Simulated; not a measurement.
## Optical spectrum of Cs2TiF6, level by level

Settings are changed, step by step, from a base run on Cs2TiF6.

Calculated with an electronic-structure code; DFT, PBE, plane-wave PAW, default files, scalar-relativistic, independent-particle optical response without local fields.

Report form: the programs' logs are mostly left out.

**1. The starting structure**

The structure is trigonal, space group P-3m1 (No. 164). Conventional cell: a = 6.213 Å, b = 6.213 Å, c = 5.004 Å, α = 90.00°, β = 90.00°, γ = 120.00°. Nearest to Cs lie 12 F at 3.16 to 3.29 Å. Nearest to Ti lie 6 F at 1.87 Å. F has 1 Ti at 1.87 Å and 4 Cs at 3.16 to 3.29 Å nearest. Farther neighbours and most contacts between anions are not listed.

**2. Spectrum**

The spectrum is a sum over vertical transitions between filled and empty bands at the fixed density, so many empty bands are needed.

input.yaml reads:

```yaml
crystal:
  lattice:
    - [6.213, 0.0, 0.0]
    - [-3.1065, 5.3806158337, 0.0]
    - [0.0, 0.0, 5.004]
  atoms:
    - { symbol: Cs, position: [0.3333333333, 0.6666666667, 0.6928] }
    - { symbol: Cs, position: [0.6666666667, 0.3333333333, 0.3072] }
    - { symbol: Ti, position: [0.0, 0.0, 0.0] }
    - { symbol: F, position: [0.856, 0.712, 0.7917] }
    - { symbol: F, position: [0.288, 0.144, 0.7917] }
    - { symbol: F, position: [0.856, 0.144, 0.7917] }
    - { symbol: F, position: [0.712, 0.856, 0.2083] }
    - { symbol: F, position: [0.144, 0.288, 0.2083] }
    - { symbol: F, position: [0.144, 0.856, 0.2083] }
kpoints:
  mp_grid: { grid: [4, 4, 5] }
scf:
  occupations: { method: fixed }
hamiltonian:
  xc: pbe
  pseudopotentials: { kind: paw }
output:
  optics:
    e_range: [0, 14]
    de: 0.05
    sigma: 0.1
    nscf_kmesh: { grid: [6, 6, 4] }
    bands: { spectra_wanted_up_to: 14 }
```

On the command line:

```sh
$ dft run input.yaml --threads 4 --pin off --max-ram 8192MiB --backend cpu --events-out ev --progress --plain --runs-dir out
```

Elapsed: 38 s, on 4 threads of Intel Xeon 6975P-C (Granite Rapids), shared host; peak memory 1.8 GiB.

Numbers from this step:

```
electronic dielectric constant ε∞, mean over x, y and z (by symmetry where fewer were run) : 2.743
absorption onset, first axis (α over 10⁴ cm⁻¹, or the direct gap if that lies higher)      : 5.203 eV
main peak of Im epsilon, first axis                                                        : 5.787 eV
centre of weight of the strongest loss peak in the window                                  : 6.182 eV
least direct gap on the mesh                                                               : 5.174 eV
bands summed                                                                               : 79
spectra valid up to                                                                        : 20.77 eV
program's estimate of the k-sum error in Im epsilon                                        : 0.28 %
electrons in the f-sum                                                                     : 31.46
```

The Im ε has structure finer than the step of the table below, so its rows give means over 0.5 eV, whole bins alone (the curve runs from 0 to 14 eV). Peaks (eV: height): E ∥ x or y 5.80: 5.92, 6.60: 1.55, 8.35: 5.38, 9.15: 4.71, 11.65: 2.17; E ∥ z 5.65: 6.02, 6.60: 1.05, 8.30: 6.77, 9.25: 4.90, 13.85: 5.47.

Table of Im ε by photon energy; means over each step:

```
photon energy (eV)  E ∥ x or y   E ∥ z
               4.5           0       0
               5.0      0.0189  0.0556
               5.5        1.92    3.12
               6.0        3.51    1.75
               6.5       0.833   0.532
               7.0       0.132  0.0474
               7.5      0.0393  0.0476
               8.0        1.28    1.19
               8.5        2.55    2.54
               9.0        3.03    2.77
               9.5        2.21    2.19
              10.0        1.53    1.21
              10.5        1.35    1.03
              11.0        1.60    1.13
              11.5        1.95    1.58
              12.0        1.68    1.73
              12.5        1.31    1.46
              13.0        1.53    1.76
              13.5        3.91    3.61
```

**3. Functional LDA**

Another local or semilocal functional on the same cell shows how much of the result is the choice of functional.

This step: DFT, LDA, plane-wave PAW, default files, scalar-relativistic, independent-particle optical response without local fields.

Changes to input.yaml since step 2:

```diff
@@ -20,3 +20,3 @@
 hamiltonian:
-  xc: pbe
+  xc: lda
   pseudopotentials: { kind: paw }
```

Run time: 38 s. Hardware: 4 threads; peak memory 1.8 GiB; 2.5 min of CPU time.

Read-outs, printed or worked out from the files:

```
electronic dielectric constant ε∞, mean over x, y and z (by symmetry where fewer were run) : 2.812
absorption onset, first axis (α over 10⁴ cm⁻¹, or the direct gap if that lies higher)      : 5.140 eV
main peak of Im epsilon, first axis                                                        : 5.745 eV
centre of weight of the strongest loss peak in the window                                  : 6.15 eV
least direct gap on the mesh                                                               : 5.113 eV
bands summed                                                                               : 80
spectra valid up to                                                                        : 20.64 eV
program's estimate of the k-sum error in Im epsilon                                        : 0.3 %
electrons in the f-sum                                                                     : 32.00
```

The Im ε, E ∥ x or y has structure finer than the step of the table below, so its rows give means over 0.5 eV, whole bins alone (the curve runs from 0 to 14 eV). Peaks (eV: height): base run 5.80: 5.92, 6.60: 1.55, 8.35: 5.38, 9.15: 4.71, 11.65: 2.17; functional LDA 5.75: 6.01, 6.60: 1.51, 8.35: 5.45, 9.20: 4.54, 11.45: 2.30, 13.75: 5.06.

The runs together, line E ∥ x or y. The Im ε, E ∥ x or y by photon energy; means over each step:

```
photon energy (eV)  base run  functional LDA
               4.5         0               0
               5.0    0.0189          0.0415
               5.5      1.92            2.52
               6.0      3.51            3.14
               6.5     0.833           0.891
               7.0     0.132           0.110
               7.5    0.0393          0.0676
               8.0      1.28            1.47
               8.5      2.55            2.76
               9.0      3.03            3.11
               9.5      2.21            2.65
              10.0      1.53            1.59
              10.5      1.35            1.49
              11.0      1.60            1.80
              11.5      1.95            2.14
              12.0      1.68            1.67
              12.5      1.31            1.51
              13.0      1.53            2.52
              13.5      3.91            4.68
```

ε∞ goes from 2.74 to 2.81, the least direct gap goes from 5.17 to 5.11 eV, the onset goes from 5.20 to 5.14 eV and the main peak goes from 5.79 to 5.74 eV, at about the same cost.

**4. Functional r2SCAN**

Against step 2, at the same geometry, the functional and the cutoff change.

One rung up from the GGA: a meta-GGA.

This step: DFT, r2SCAN, plane-wave PAW, default files, scalar-relativistic, independent-particle optical response without local fields.

Changes to input.yaml since step 3:

```diff
@@ -20,3 +20,3 @@
 hamiltonian:
-  xc: lda
+  xc: r2scan
   pseudopotentials: { kind: paw }
```

Total energies of two functionals don't compare. The cutoff isn't typed and follows the default for these files.

Wall time 58 s (4 threads); peak memory 2.1 GiB; 3.7 min of CPU time.

Numbers from this step:

```
electronic dielectric constant ε∞, mean over x, y and z (by symmetry where fewer were run) : 2.578
absorption onset, first axis (α over 10⁴ cm⁻¹, or the direct gap if that lies higher)      : 5.683 eV
main peak of Im epsilon, first axis                                                        : 6.282 eV
centre of weight of the strongest loss peak in the window                                  : 6.65 eV
least direct gap on the mesh                                                               : 5.655 eV
bands summed                                                                               : 78
spectra valid up to                                                                        : 21.87 eV
program's estimate of the k-sum error in Im epsilon                                        : 0.37 %
electrons in the f-sum                                                                     : 32.27
```

The Im ε, E ∥ x or y has structure finer than the step of the table below, so its rows give means over 0.5 eV, whole bins alone (the curve runs from 0 to 14 eV). Peaks (eV: height): base run 5.80: 5.92, 6.60: 1.55, 8.35: 5.38, 9.15: 4.71, 11.65: 2.17; functional r2SCAN 6.30: 5.35, 7.10: 1.43, 8.85: 5.00, 9.70: 4.55, 12.35: 1.95.

The runs together, line E ∥ x or y. Table of Im ε, E ∥ x or y by photon energy; means over each step:

```
photon energy (eV)  base run  functional r2SCAN
               4.5         0                  0
               5.0    0.0189                  0
               5.5      1.92             0.0217
               6.0      3.51               1.89
               6.5     0.833               3.05
               7.0     0.132              0.776
               7.5    0.0393              0.101
               8.0      1.28             0.0265
               8.5      2.55               1.05
               9.0      3.03               2.40
               9.5      2.21               2.55
              10.0      1.53               1.93
              10.5      1.35               1.25
              11.0      1.60               1.37
              11.5      1.95               1.33
              12.0      1.68               1.75
              12.5      1.31               1.83
              13.0      1.53               1.34
              13.5      3.91               1.28
```

ε∞ goes from 2.74 to 2.58, the least direct gap goes from 5.17 to 5.65 eV, the onset goes from 5.20 to 5.68 eV and the main peak goes from 5.79 to 6.28 eV, at 1.5 times the base run's time.

**5. Static response with local fields, r2SCAN**

Perturbation theory gives the static response with local fields and the functional's kernel, and it needs no empty bands.

This step: DFT, r2SCAN, plane-wave PAW, default files, scalar-relativistic, static field response by perturbation theory with local fields.

Changes to input.yaml since step 4:

```diff
@@ -22,8 +22,2 @@
   pseudopotentials: { kind: paw }
-output:
-  optics:
-    e_range: [0, 14]
-    de: 0.05
-    sigma: 0.1
-    nscf_kmesh: { grid: [6, 6, 4] }
-    bands: { spectra_wanted_up_to: 14 }
+dielectric: {}
```

Elapsed: 41 s, on 4 threads; peak memory 2.4 GiB; 2.6 min of CPU time.

Numbers from this step:

- electronic dielectric constant ε∞, mean over x, y and z (by symmetry where fewer were run): 2.339

ε∞ with local fields:

```
2.37 0.00 0.00
0.00 2.37 0.00
0.00 0.00 2.28
```

Diagonal elements. Born, by row:

```
atom  Z*xx (e)  Z*yy (e)  Z*zz (e)
 Cs1     1.427     1.427     1.305
 Cs2     1.427     1.427     1.305
 Ti3     4.433     4.433     4.106
  F4    -0.849     -1.58    -1.119
  F5    -1.397    -1.032    -1.119
  F6    -1.397    -1.032    -1.119
  F7    -1.397    -1.032    -1.119
  F8    -0.849     -1.58    -1.119
  F9    -1.397    -1.032    -1.119
```

The principal values of the ε∞ with local fields are 2.28, 2.37 and 2.37.

**6. Runs side by side**

Missteps, static runs and runs along another axis are left out of this table.

Times are for 4 threads of Intel Xeon 6975P-C (Granite Rapids), shared host. The series side by side:

```
no.                run  electronic dielectric constant ε∞, mean over x, y and z (by symmetry where fewer were run)  least direct gap on the mesh (eV)  absorption onset, first axis (α over 10⁴ cm⁻¹, or the direct gap if that lies higher) (eV)  main peak of Im epsilon, first axis (eV)  time  memory (GiB)
  1           spectrum                                                                                       2.743                              5.174                                                                                       5.203                                     5.787  38 s           1.8
  2     functional LDA                                                                                       2.812                              5.113                                                                                       5.140                                     5.745  38 s           1.8
  3  functional r2SCAN                                                                                       2.578                              5.655                                                                                       5.683                                     6.282  58 s           2.1
```

**7. Results**

```
electronic dielectric constant ε∞, mean over x, y and z (by symmetry where fewer were run) (independent particles)                     : 2.74
absorption onset, first axis (α over 10⁴ cm⁻¹, or the direct gap if that lies higher)                                                  : 5.20 eV
main peak of Im epsilon, first axis                                                                                                    : 5.79 eV
centre of weight of the strongest loss peak in the window, first axis                                                                  : 6.18 eV
electronic dielectric constant ε∞, mean over x, y and z (by symmetry where fewer were run) (static response with local fields, r2SCAN) : 2.34
```

ε∞ moves most in “functional r2SCAN” (-6 %) and “functional LDA” (+3 %). The absorption coefficient passes 10⁴ cm⁻¹ at 5.20 eV, in the ultraviolet, so the visible is passed. Across the runs of step 6 the electronic dielectric constant ε∞, mean over x, y and z (by symmetry where fewer were run) runs from 2.58 (functional r2SCAN) to 2.81 (functional LDA), while the wall time spans a factor of 1.5. In the base spectrum excitons and phonon-assisted transitions are missing, and so are local fields; PBE gaps are as a rule too small, which pulls the onset down and ε∞ up. In the base run ε includes the program's bounded estimate of what the bands above those summed add. Spin-orbit coupling is left out although heavy atoms are present.

[Logs are printed without paths, hosts, clocks, repeated set-up lines and the standing remarks that a program may print on its own settings, such as how far it seeks lower states.]

[Hosts, paths, dates, database ids (printed as entryN), source tags and the programs' standing remarks are cut or masked in the printed files.]
